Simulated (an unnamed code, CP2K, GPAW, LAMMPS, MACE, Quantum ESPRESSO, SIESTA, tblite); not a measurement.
**Amorphous 29Ga2O3-71GeO2 (mol %) (86 atoms) in GPAW**

Wanted: GPAW inputs and outputs for amorphous 29Ga2O3-71GeO2 (mol %) (86 atoms), checked against a plane-wave reference.

Program: GPAW 26.7.0. Level of theory: the method is named at each step. Results are calculated unless marked as measured.

## 1. The starting structure

The cell holds 86 atoms: 14 Ga, 17 Ge and 55 O. Its edges and angles: a = 11.142 Å, b = 11.142 Å, c = 11.142 Å, α = 90.0°, β = 90.0°, γ = 90.0°. 86 atoms (14 Fe, 17 Ge, 55 O) placed at random at 3.54 g/cm³, melted at 5000 K for 10 ps at fixed volume with the Morse and Coulomb pair potential with partial charges (Pedone, Malavasi, Menziani, Cormack and Segre, J. Phys. Chem. B 110, 11780 (2006)). Quenched from 5000 K to 300 K at 100 K/ps and fixed volume, held 5 ps, then minimised at fixed cell. Then Fe was replaced by Ga and the cell scaled by 1.006 (the potential has no terms for the new elements, so the cell is a start for a DFT relaxation).

The yardstick, on the same geometry:

- method: Kohn-Sham DFT, PBE, PAW, plane waves (unnamed code); cutoff 420 eV, Γ point, fermi-dirac smearing of 0.05 eV; PAW set soft_2
- r.m.s. force component: 0.88 eV/Å
- longest force: 2.697 eV/Å
- pressure: -2.413 GPa
- gap (highest filled to lowest empty level): 1.106 eV
- SCF cycles: 9
- time: 24 s on 4 threads of Arm Neoverse V2, shared host
- CPU time: 88 s

## 2. PBE, LCAO dzp, h 0.18 Å

Method: Kohn-Sham DFT, PBE, PAW, atomic orbitals (dzp).

run.py reads:

```python
import numpy as np
from ase.io import read
from gpaw import GPAW, FermiDirac

atoms = read("structure.xyz")
atoms.calc = GPAW(
    mode="lcao",
    basis="dzp",
    h=0.18,
    xc="PBE",
    kpts={"size": (1, 1, 1), "gamma": True},
    occupations=FermiDirac(0.05),
    maxiter=200,
    symmetry={"point_group": False},
    txt="gpaw.txt",
)
energy = atoms.get_potential_energy(force_consistent=True)
forces = atoms.get_forces()
print(f"energy {energy:.6f} eV")
print("forces (eV/A)")
for i, (a, f) in enumerate(zip(atoms, forces)):
    print(f"{i:4d} {a.symbol:2s} {f[0]:10.5f} {f[1]:10.5f} {f[2]:10.5f}")
print(f"Fermi level {atoms.calc.get_fermi_level():.4f} eV")
for k in range(len(atoms.calc.get_ibz_k_points())):
    for s in range(atoms.calc.get_number_of_spins()):
        e = atoms.calc.get_eigenvalues(kpt=k, spin=s)
        n = np.searchsorted(e, atoms.calc.get_fermi_level())
        print(f"k {k} spin {s} levels about the Fermi level:", np.round(e[max(n - 6, 0):n], 4).tolist(), "|", np.round(e[n:n + 6], 4).tolist())
```

structure.xyz reads:

```xyz
86
Lattice="11.14215 0.00000 0.00000 0.00000 11.14215 0.00000 0.00000 0.00000 11.14215" Properties=species:S:1:pos:R:3 pbc="T T T"
Ga 9.00152 3.27925 6.39805
Ga 8.91405 10.57212 9.69222
Ga 9.95640 6.59638 2.27734
Ga 10.73156 2.37729 8.82659
Ga 5.10990 2.27333 2.52849
Ga 0.76079 10.75251 9.60074
Ga 10.23473 1.29873 0.95600
Ga 10.48721 10.25067 3.63468
Ga 5.33631 0.85204 8.84130
Ga 9.96788 7.04340 5.56851
Ga 10.71496 9.82203 6.61643
Ga 2.73651 10.87474 6.96529
Ga 8.10324 1.57160 3.79067
Ga 8.19427 5.01731 4.54176
Ge 3.80482 9.31651 9.69490
Ge 7.72541 0.04813 7.02223
Ge 0.66151 5.07959 10.70181
Ge 10.47585 7.44507 9.01199
Ge 5.14600 10.15640 1.55879
Ge 2.69473 2.86944 9.58158
Ge 1.56837 5.96439 4.04527
Ge 8.13845 4.86622 9.36175
Ge 8.30135 9.77701 1.89907
Ge 5.79180 2.67378 5.74957
Ge 3.63279 8.74592 4.22042
Ge 0.65371 1.73584 5.57854
Ge 8.00474 3.90232 1.55099
Ge 1.63255 3.02465 2.55523
Ge 5.41052 6.60585 8.24218
Ge 3.19501 4.53452 6.63025
Ge 6.75838 8.19494 5.60350
O 8.55829 5.24305 2.58799
O 11.00766 0.22819 5.17809
O 5.73843 1.48937 7.02702
O 2.17216 1.34363 6.25665
O 4.29441 3.51412 5.71971
O 2.17695 4.16416 10.65301
O 7.97265 7.12262 4.92294
O 8.72787 2.30197 1.73572
O 1.51645 1.57049 9.39239
O 2.00659 5.23469 5.57743
O 1.00335 10.38649 7.70480
O 9.48765 5.20617 6.02579
O 4.04438 10.53813 8.39996
O 6.42969 3.61184 2.17807
O 8.53277 10.58783 0.40591
O 10.33691 8.89155 4.95257
O 1.79077 4.74912 2.85551
O 8.57600 10.89335 3.25986
O 8.57400 3.49942 8.32853
O 2.17573 9.62091 10.08409
O 4.73475 9.88866 11.03452
O 3.99324 9.61400 2.74331
O 10.25011 0.85928 10.01947
O 6.13275 1.86364 4.24104
O 0.64045 6.50757 9.63907
[... 26 atom lines left out ...]
O 3.24883 2.44191 2.43200
O 2.64559 3.70332 8.03906
O 9.31216 10.66839 7.62680
O 8.09076 4.35045 11.03340
```

Command:

```console
OMP_NUM_THREADS=1 python run.py > output.txt
```

The program printed:

```text
energy -477.339035 eV
forces (eV/A)
   0 Ga   -0.74269   -0.34463   -0.17445
   1 Ga   -0.50872   -1.12787   -0.67915
   2 Ga    0.26750    0.08210   -1.01091
   3 Ga    1.13957    0.40495   -0.04620
   4 Ga   -0.21563    0.12381    0.24183
   5 Ga    0.75123   -0.04249   -0.53346
   6 Ga    0.31913    0.07961    1.28893
   7 Ga    0.03013    1.05089   -0.16815
   8 Ga   -0.36351    0.39292   -1.16616
   9 Ga   -0.54913   -0.03955    0.76051
  10 Ga   -0.10510   -0.04937   -0.46652
  11 Ga   -0.09561   -0.59384   -0.57260
  12 Ga   -0.50561    0.36209    0.38073
  13 Ga   -0.90335   -0.56077    0.36666
  14 Ge   -0.02940   -0.71385   -0.40193
  15 Ge   -1.30899   -0.02214   -0.32550
  16 Ge   -0.35092   -0.19766   -0.49985
  17 Ge   -1.00688   -1.18340    0.86912
  18 Ge   -0.25434   -0.15028    0.88151
  19 Ge   -0.36247    0.17092   -0.57445
  20 Ge    1.35044   -0.65145    0.35246
  21 Ge    0.69771    1.25934   -0.73321
  22 Ge   -0.67601   -0.14513   -0.54889
  23 Ge    0.48193    0.53183    1.10388
[...]
78 O    -0.65470    0.09137    2.25271
  79 O    -1.04203    0.23946    0.21164
  80 O     0.19322    2.36654    1.16779
  81 O    -1.91385    1.53236    1.51327
  82 O     1.80051   -0.84521   -0.38852
  83 O    -1.41309    0.04210   -0.39275
  84 O     1.29410   -0.37548    1.78395
  85 O     0.09448    0.06538   -0.58907
Fermi level 1.8753 eV
k 0 spin 0 levels about the Fermi level: [1.0236, 1.0945, 1.1237, 1.2032, 1.3356, 1.3716] | [2.3576, 3.7319, 3.9871, 4.4459, 4.5978, 4.6521]
```

gpaw.txt:

```text
Input parameters:
  mode=LCAO(),
  basis={'default': 'dzp'},
  h=0.18,
  kpts=MonkhorstPack(size=(1, 1, 1), gamma=True),
  maxiter=200,
  occupations=Occupations(name='fermi-dirac', width=0.05, fixmagmom=False),
  symmetry=Symmetry(point_group=False),
  xc=XC(name='PBE')
Unit cell  # Å
| periodic |         x |         y |         z |   lengths |    angles |
|----------|-----------|-----------|-----------|-----------|-----------|
|      yes | 11.142150 |  0.000000 |  0.000000 | 11.142150 | 90.000000 |
|      yes |  0.000000 | 11.142150 |  0.000000 | 11.142150 | 90.000000 |
|      yes |  0.000000 |  0.000000 | 11.142150 | 11.142150 | 90.000000 |
Number of symmetries: 1
Symmetry operations  # r_c * U_cc + t_c -> r_c
|   | kind |            matrix            |
|---|------|------------------------------|
| 0 |  E   |  1, 0, 0,  0, 1, 0,  0, 0, 1 |
BZ-sampling:
  Number of BZ points: 1
  Number of IBZ points: 1
  Monkhorst-Pack size: [1, 1, 1]
  Monkhorst-Pack shift: [0, 0, 0]
[... lines left out ...]
  MSR1-Mixer
occupation numbers:
  Fermi-Dirac:
    width: 0.0500  # eV
FastPoissonSolver using
    Stencil: 6*3+1=19 point O(h^6) finite-difference Laplacian
xc functional:
  name: PBE with 2 nearest neighbor stencil
interpolation: tri-quintic # 5. degree polynomial
convergence criteria:
- Maximum [total energy] change in last 3 cyles: 0.0005 eV / valence electron
- Maximum integral of absolute [dens]ity change: 0.0001 electrons / valence electron
- Maximum integral of absolute [eigenst]ate change: 4e-08 eV^2 / valence electron
maximum number of iterations: 200
SCF iterations
|iter     |      energy | eigst |  dens |
|---------|-------------|-------|-------|
|iter:   1| -544.403646 |      c|       |
|iter:   2| -527.667229 |      c| -0.73 |
|iter:   3| -478.486562 |      c| -0.78 |
|iter:   4| -477.604278 |      c| -1.39 |
|iter:   5| -477.513538 |      c| -1.68 |
|iter:   6| -477.345472 |      c| -2.20 |
|iter:   7| -477.340431c|      c| -2.76 |
|iter:   8| -477.339057c|      c| -2.99 |
|iter:   9| -477.338992c|      c| -3.50 |
|iter:  10| -477.338964c|      c| -3.96 |
|iter:  11| -477.338963c|      c| -4.36c|
Converged in 11 steps
Energy contributions relative to reference atoms: (reference = -1823292.121461)
Energy contributions:
  Kinetic:        1276.661464
  Coulomb:       -1134.127317
  Zero:             18.718279
  External:          0.000000
  Xc:             -638.591318
  Entropy:          -0.000143
  Spinorbit:         0.000000
  ----------------------------
  Free energy:    -477.339035
  Extrapolated:   -477.338963
dipole moment: (138.346346, 23.877236, 63.046801)  # |e|*Ang
Fermi level: 1.875
Eigenvalues  # (at kpt = [0.000, 0.000, 0.000])
| band index |      eig [eV] | occ [0-2] |
|------------|---------------|-----------|
|          0 |       -18.197 |     2.000 |
|        ... |               |           |
|        212 |         0.959 |     2.000 |
|        213 |         0.965 |     2.000 |
[...]
|        227 |         4.752 |     0.000 |
|        ... |               |           |
|        267 |         9.241 |     0.000 |
Gap: 0.986 eV
Transition (v -> c):
  (s=0, k=0, n=219, [0.00, 0.00, 0.00]) -> (s=0, k=0, n=220, [0.00, 0.00, 0.00])
No difference between direct/indirect transitions
```

Banners, paths, timers and routine set-up lines are dropped from the logs unmarked, and long logs keep their key lines alone; longer cuts are marked.

Compared with the plane-wave run:

```yaml
r_m_s_force_component: 1.074 eV/Å
r_m_s_difference_of_force_components: 352.4 meV/Å
longest_difference_of_force_vectors: 1217 meV/Å
force_difference_over_r_m_s_force: 40.05 %
slope_of_forces_against_the_reference_s: 1.165
correlation_of_force_components: 0.9542
spacing_of_highest_filled_and_lowest_empty_level: 0.986 eV
gap_difference: -0.1199 eV
```

This run lies far from the reference in forces at the same functional. Basis and potentials both differ; the latter hold 440 valence electrons against the reference's 750.

Length of the force difference by element (eV/Å):

| element | atoms | mean | most |
| --- | --- | --- | --- |
| Ga | 14 | 0.55 | 0.87 |
| Ge | 17 | 0.32 | 0.67 |
| O | 55 | 0.63 | 1.2 |

Levels nearest the highest filled one (eV from it): -0.35, -0.28, -0.25, -0.17, -0.04, 0.00, 0.99, 2.36, 2.62, 3.07, 3.23, 3.28.

The surroundings of Ge22, picked at random, nearest first, numbered as they follow in the input and with coordinates relative to it.

| atom | x | y | z | distance (Å) | bonds | Fx | Fy | Fz (eV/Å) |
| --- | --- | --- | --- | --- | --- | --- | --- | --- |
| Ge22 | 0.00 | 0.00 | 0.00 | 0.00 | 4 | 0.70 | 1.26 | -0.73 |
| O86 | -0.05 | -0.52 | 1.67 | 1.75 | 2 | 0.09 | 0.07 | -0.59 |
| O50 | 0.44 | -1.37 | -1.03 | 1.77 | 2 | 0.82 | -1.87 | -0.59 |
| O80 | 0.99 | 1.47 | -0.14 | 1.77 | 2 | -1.04 | 0.24 | 0.21 |
| O77 | -1.62 | 0.62 | -0.37 | 1.78 | 2 | -0.61 | -1.00 | 1.01 |
| O65 | 2.75 | -0.95 | 0.45 | 2.94 | 2 | -2.10 | -0.63 | -0.56 |
| Ge29 | -2.73 | 1.74 | -1.12 | 3.42 | 4 | 0.31 | 0.05 | -0.63 |
| Ge27 | -0.13 | -0.96 | 3.33 | 3.47 | 4 | -0.19 | -0.76 | -0.69 |
| Ga1 | 0.86 | -1.59 | -2.96 | 3.47 | 6 | -0.74 | -0.34 | -0.17 |
| Ge18 | 2.34 | 2.58 | -0.35 | 3.50 | 4 | -1.01 | -1.18 | 0.87 |
| O43 | 1.35 | 0.34 | -3.34 | 3.61 | 3 | -0.12 | 0.31 | -0.62 |
| Ga4 | 2.59 | -2.49 | -0.54 | 3.63 | 4 | 1.14 | 0.40 | -0.05 |

Atoms are counted from 1 here, from 0 in the log.

Forces lie 40 % from the reference's.

The forces add up to 0.50 eV/Å instead of zero, usually a sign of too coarse a grid.

## 3. PBE, plane waves 500 eV

Method: Kohn-Sham DFT, PBE, PAW, plane waves.

Changes to run.py since step 2:

```diff
@@ -2,3 +2,4 @@
 from ase.io import read
-from gpaw import GPAW, FermiDirac
+from gpaw import GPAW, FermiDirac, PW
+from ase.parallel import parprint as print
 
@@ -6,5 +7,3 @@
 atoms.calc = GPAW(
-    mode="lcao",
-    basis="dzp",
-    h=0.18,
+    mode=PW(500),
     xc="PBE",
@@ -14,2 +13,3 @@
     symmetry={"point_group": False},
+    nbands=441,
     txt="gpaw.txt",
@@ -22,2 +22,6 @@
     print(f"{i:4d} {a.symbol:2s} {f[0]:10.5f} {f[1]:10.5f} {f[2]:10.5f}")
+stress = -atoms.get_stress(voigt=False) * 160.21766
+print("stress (GPa, compression positive)")
+for row in stress:
+    print(" ".join(f"{x:10.4f}" for x in row))
 print(f"Fermi level {atoms.calc.get_fermi_level():.4f} eV")
```

structure.xyz is that of step 2.

Command:

```console
OMP_NUM_THREADS=1 mpirun -np 2 gpaw python run.py > output.txt
```

The program printed:

```text
energy -504.615815 eV
forces (eV/A)
   0 Ga   -0.77898   -0.21078   -0.35810
   1 Ga   -0.17620   -0.91555   -0.59816
   2 Ga    0.28680   -0.08004   -0.93283
   3 Ga    1.26841    0.57299    0.15094
   4 Ga   -0.02298   -0.08447    0.17711
   5 Ga    0.89551   -0.07159   -0.90660
   6 Ga    0.45843    0.10424    1.51492
   7 Ga   -0.24493    1.18963   -0.03184
   8 Ga   -0.49400    0.40279   -1.46768
   9 Ga   -0.59859   -0.01858    0.59637
  10 Ga   -0.10594    0.02110   -0.41063
  11 Ga   -0.41810   -0.60873   -0.73200
  12 Ga   -0.41974    0.52934    0.49304
  13 Ga   -0.49916   -0.81481    0.66343
  14 Ge    0.04726   -0.42436   -0.29689
  15 Ge   -0.92903   -0.13945   -0.29119
  16 Ge   -0.56807   -0.19674   -0.74395
  17 Ge   -1.01163   -1.16352    0.71039
  18 Ge   -0.10342   -0.04993    0.81987
  19 Ge   -0.38134    0.15552   -0.81515
  20 Ge    1.32782   -0.65388    0.32877
  21 Ge    0.58557    1.25221   -0.52981
  22 Ge   -0.61608   -0.06367   -0.48331
  23 Ge    0.46421    0.58632    0.92153
[...]
78 O    -0.67889    0.15332    1.86360
  79 O    -0.87228    0.20074    0.19243
  80 O     0.10007    2.04249    0.97906
  81 O    -1.78580    1.42001    1.37919
  82 O     1.68590   -0.60812   -0.34211
  83 O    -1.12371    0.09009   -0.38266
  84 O     1.00150   -0.45472    1.51680
  85 O     0.00606    0.11501   -0.52442
stress (GPa, compression positive)
  -12.2207     1.4351     0.1305
    1.4351   -14.4495    -0.9333
    0.1305    -0.9333   -12.7913
Fermi level 1.8132 eV
k 0 spin 0 levels about the Fermi level: [0.9216, 0.9632, 1.0153, 1.0833, 1.2361, 1.2798] | [2.3281, 3.7087, 3.9595, 4.4145, 4.5658, 4.6184]
```

gpaw.txt:

```text
Input parameters:
  mode=PW(ecut=500.0),
  kpts=MonkhorstPack(size=(1, 1, 1), gamma=True),
  maxiter=200,
  nbands=441,
  occupations=Occupations(name='fermi-dirac', width=0.05, fixmagmom=False),
  symmetry=Symmetry(point_group=False),
  xc=XC(name='PBE')
Diagonalizing LCAO Hamiltonian
Converting LCAO to pw mode
        .--------------------------.
       /|          O               |
[... lines left out ...]
  Converge bands: occupied
[... lines left out ...]
  Fermi-Dirac:
[... lines left out ...]
convergence criteria:
- Maximum [total energy] change in last 3 cyles: 0.0005 eV / valence electron
[... lines left out ...]
Converged in 11 steps
[... lines left out ...]
  ----------------------------
  Free energy:    -504.615815
  Extrapolated:   -504.615775
dipole moment: (138.221700, 23.510711, 63.072399)  # |e|*Ang
Fermi level: 1.813
Eigenvalues  # (at kpt = [0.000, 0.000, 0.000])
| band index |      eig [eV] | occ [0-2] |
|------------|---------------|-----------|
|          0 |       -18.166 |     2.000 |
|        ... |               |           |
|        212 |         0.839 |     2.000 |
|        213 |         0.854 |     2.000 |
[...]
|        ... |               |           |
[...]
Gap: 1.048 eV
Transition (v -> c):
  (s=0, k=0, n=219, [0.00, 0.00, 0.00]) -> (s=0, k=0, n=220, [0.00, 0.00, 0.00])
No difference between direct/indirect transitions
Stress tensor  # eV/Ang^3
|         x |         y |         z |
|-----------|-----------|-----------|
[...]
| -0.008957 |  0.090186 |  0.005825 |
| -0.000815 |  0.005825 |  0.079837 |
```

Numbers from this run, and their distance from the reference:

```
r.m.s. force component                           : 0.9457 eV/Å
r.m.s. difference of force components            : 182 meV/Å
longest difference of force vectors              : 682.4 meV/Å
force difference over r.m.s. force               : 20.68 %
slope of forces against the reference's          : 1.056
correlation of force components                  : 0.9827
gap (highest filled to lowest empty level) : 1.048 eV
gap difference                                   : -0.0576 eV
pressure                                         : -13.15 GPa
pressure difference                              : -10.74 GPa
```

This run lies far from the reference in forces at the same functional. Basis and potentials both differ; the latter hold 440 valence electrons against the reference's 750.

Against the first run (40 %), the force difference from the reference is 21 %.

The run ends at a pressure of -13.15 GPa, with forces up to 2.9 eV/Å.

## 4. PBE, grid h 0.2 Å

Method: Kohn-Sham DFT, PBE, PAW, finite differences on a real-space grid.

Changes to run.py since step 3:

```diff
@@ -2,3 +2,3 @@
 from ase.io import read
-from gpaw import GPAW, FermiDirac, PW
+from gpaw import GPAW, FermiDirac
 from ase.parallel import parprint as print
@@ -7,3 +7,4 @@
 atoms.calc = GPAW(
-    mode=PW(500),
+    mode="fd",
+    h=0.2,
     xc="PBE",
@@ -22,6 +23,2 @@
     print(f"{i:4d} {a.symbol:2s} {f[0]:10.5f} {f[1]:10.5f} {f[2]:10.5f}")
-stress = -atoms.get_stress(voigt=False) * 160.21766
-print("stress (GPa, compression positive)")
-for row in stress:
-    print(" ".join(f"{x:10.4f}" for x in row))
 print(f"Fermi level {atoms.calc.get_fermi_level():.4f} eV")
```

structure.xyz is that of step 3.

The program printed:

```text
energy -537.279767 eV
forces (eV/A)
   0 Ga   -0.78655   -0.20003   -0.35136
   1 Ga   -0.15336   -0.90916   -0.56995
   2 Ga    0.28941   -0.09376   -0.94012
   3 Ga    1.26415    0.59533    0.15678
   4 Ga   -0.01190   -0.09268    0.16424
   5 Ga    0.92419   -0.09256   -0.91826
   6 Ga    0.47442    0.10634    1.54395
   7 Ga   -0.23473    1.19423   -0.03987
   8 Ga   -0.50304    0.40892   -1.47474
   9 Ga   -0.60143   -0.02546    0.59657
  10 Ga   -0.10196    0.02889   -0.40202
  11 Ga   -0.42279   -0.60388   -0.74975
[...]
81 O    -1.76238    1.37606    1.39412
  82 O     1.64471   -0.60778   -0.31043
  83 O    -1.05288    0.07841   -0.42286
  84 O     1.03719   -0.45304    1.49872
  85 O     0.00390    0.14507   -0.50819
Fermi level 1.8222 eV
k 0 spin 0 levels about the Fermi level: [0.9092, 0.9503, 1.0042, 1.0699, 1.2209, 1.2712] | [2.3566, 3.721, 3.9651, 4.4245, 4.5768, 4.6237]
```

gpaw.txt:

```text
Input parameters:
  mode=FD(),
  h=0.2,
  kpts=MonkhorstPack(size=(1, 1, 1), gamma=True),
  maxiter=200,
  nbands=441,
  occupations=Occupations(name='fermi-dirac', width=0.05, fixmagmom=False),
  symmetry=Symmetry(point_group=False),
  xc=XC(name='PBE')
Diagonalizing LCAO Hamiltonian
[... lines left out ...]
  Converge bands: occupied
[... lines left out ...]
  Fermi-Dirac:
[... lines left out ...]
convergence criteria:
- Maximum [total energy] change in last 3 cyles: 0.0005 eV / valence electron
[... lines left out ...]
Converged in 14 steps
[... lines left out ...]
  Free energy:    -537.279767
[... lines left out ...]
dipole moment: (137.912690, 23.675436, 62.930505)  # |e|*Ang
Fermi level: 1.822
Eigenvalues  # (at kpt = [0.000, 0.000, 0.000])
| band index |      eig [eV] | occ [0-2] |
|------------|---------------|-----------|
|          0 |       -18.082 |     2.000 |
|        ... |               |           |
|        212 |         0.823 |     2.000 |
|        213 |         0.840 |     2.000 |
[...]
|        227 |         4.730 |     0.000 |
|        ... |               |           |
|        440 |        18.372 |     0.000 |
Gap: 1.085 eV
Transition (v -> c):
  (s=0, k=0, n=219, [0.00, 0.00, 0.00]) -> (s=0, k=0, n=220, [0.00, 0.00, 0.00])
No difference between direct/indirect transitions
```

Compared with the plane-wave run:

```
r.m.s. force component                           : 0.9336 eV/Å
r.m.s. difference of force components            : 169.8 meV/Å
longest difference of force vectors              : 649.8 meV/Å
force difference over r.m.s. force               : 19.29 %
slope of forces against the reference's          : 1.044
correlation of force components                  : 0.9842
gap (highest filled to lowest empty level) : 1.085 eV
gap difference                                   : -0.0205 eV
```

Against the first run (40 %), the force difference from the reference is 19 %.

[end of part 1 of 2]

[Also dropped from logs without a mark: logging warnings of Python, and SIESTA's first energy breakdown and zero terms.]

[Logs are printed without paths, hosts, clocks, repeated set-up lines and the standing remarks that a program may print on its own settings, such as how far it seeks lower states.]

[Hosts, paths, dates, database ids (printed as entryN), source tags and the programs' standing remarks are cut or masked in the printed files.]

[This study's Quantum ESPRESSO runs used version 7.5.]
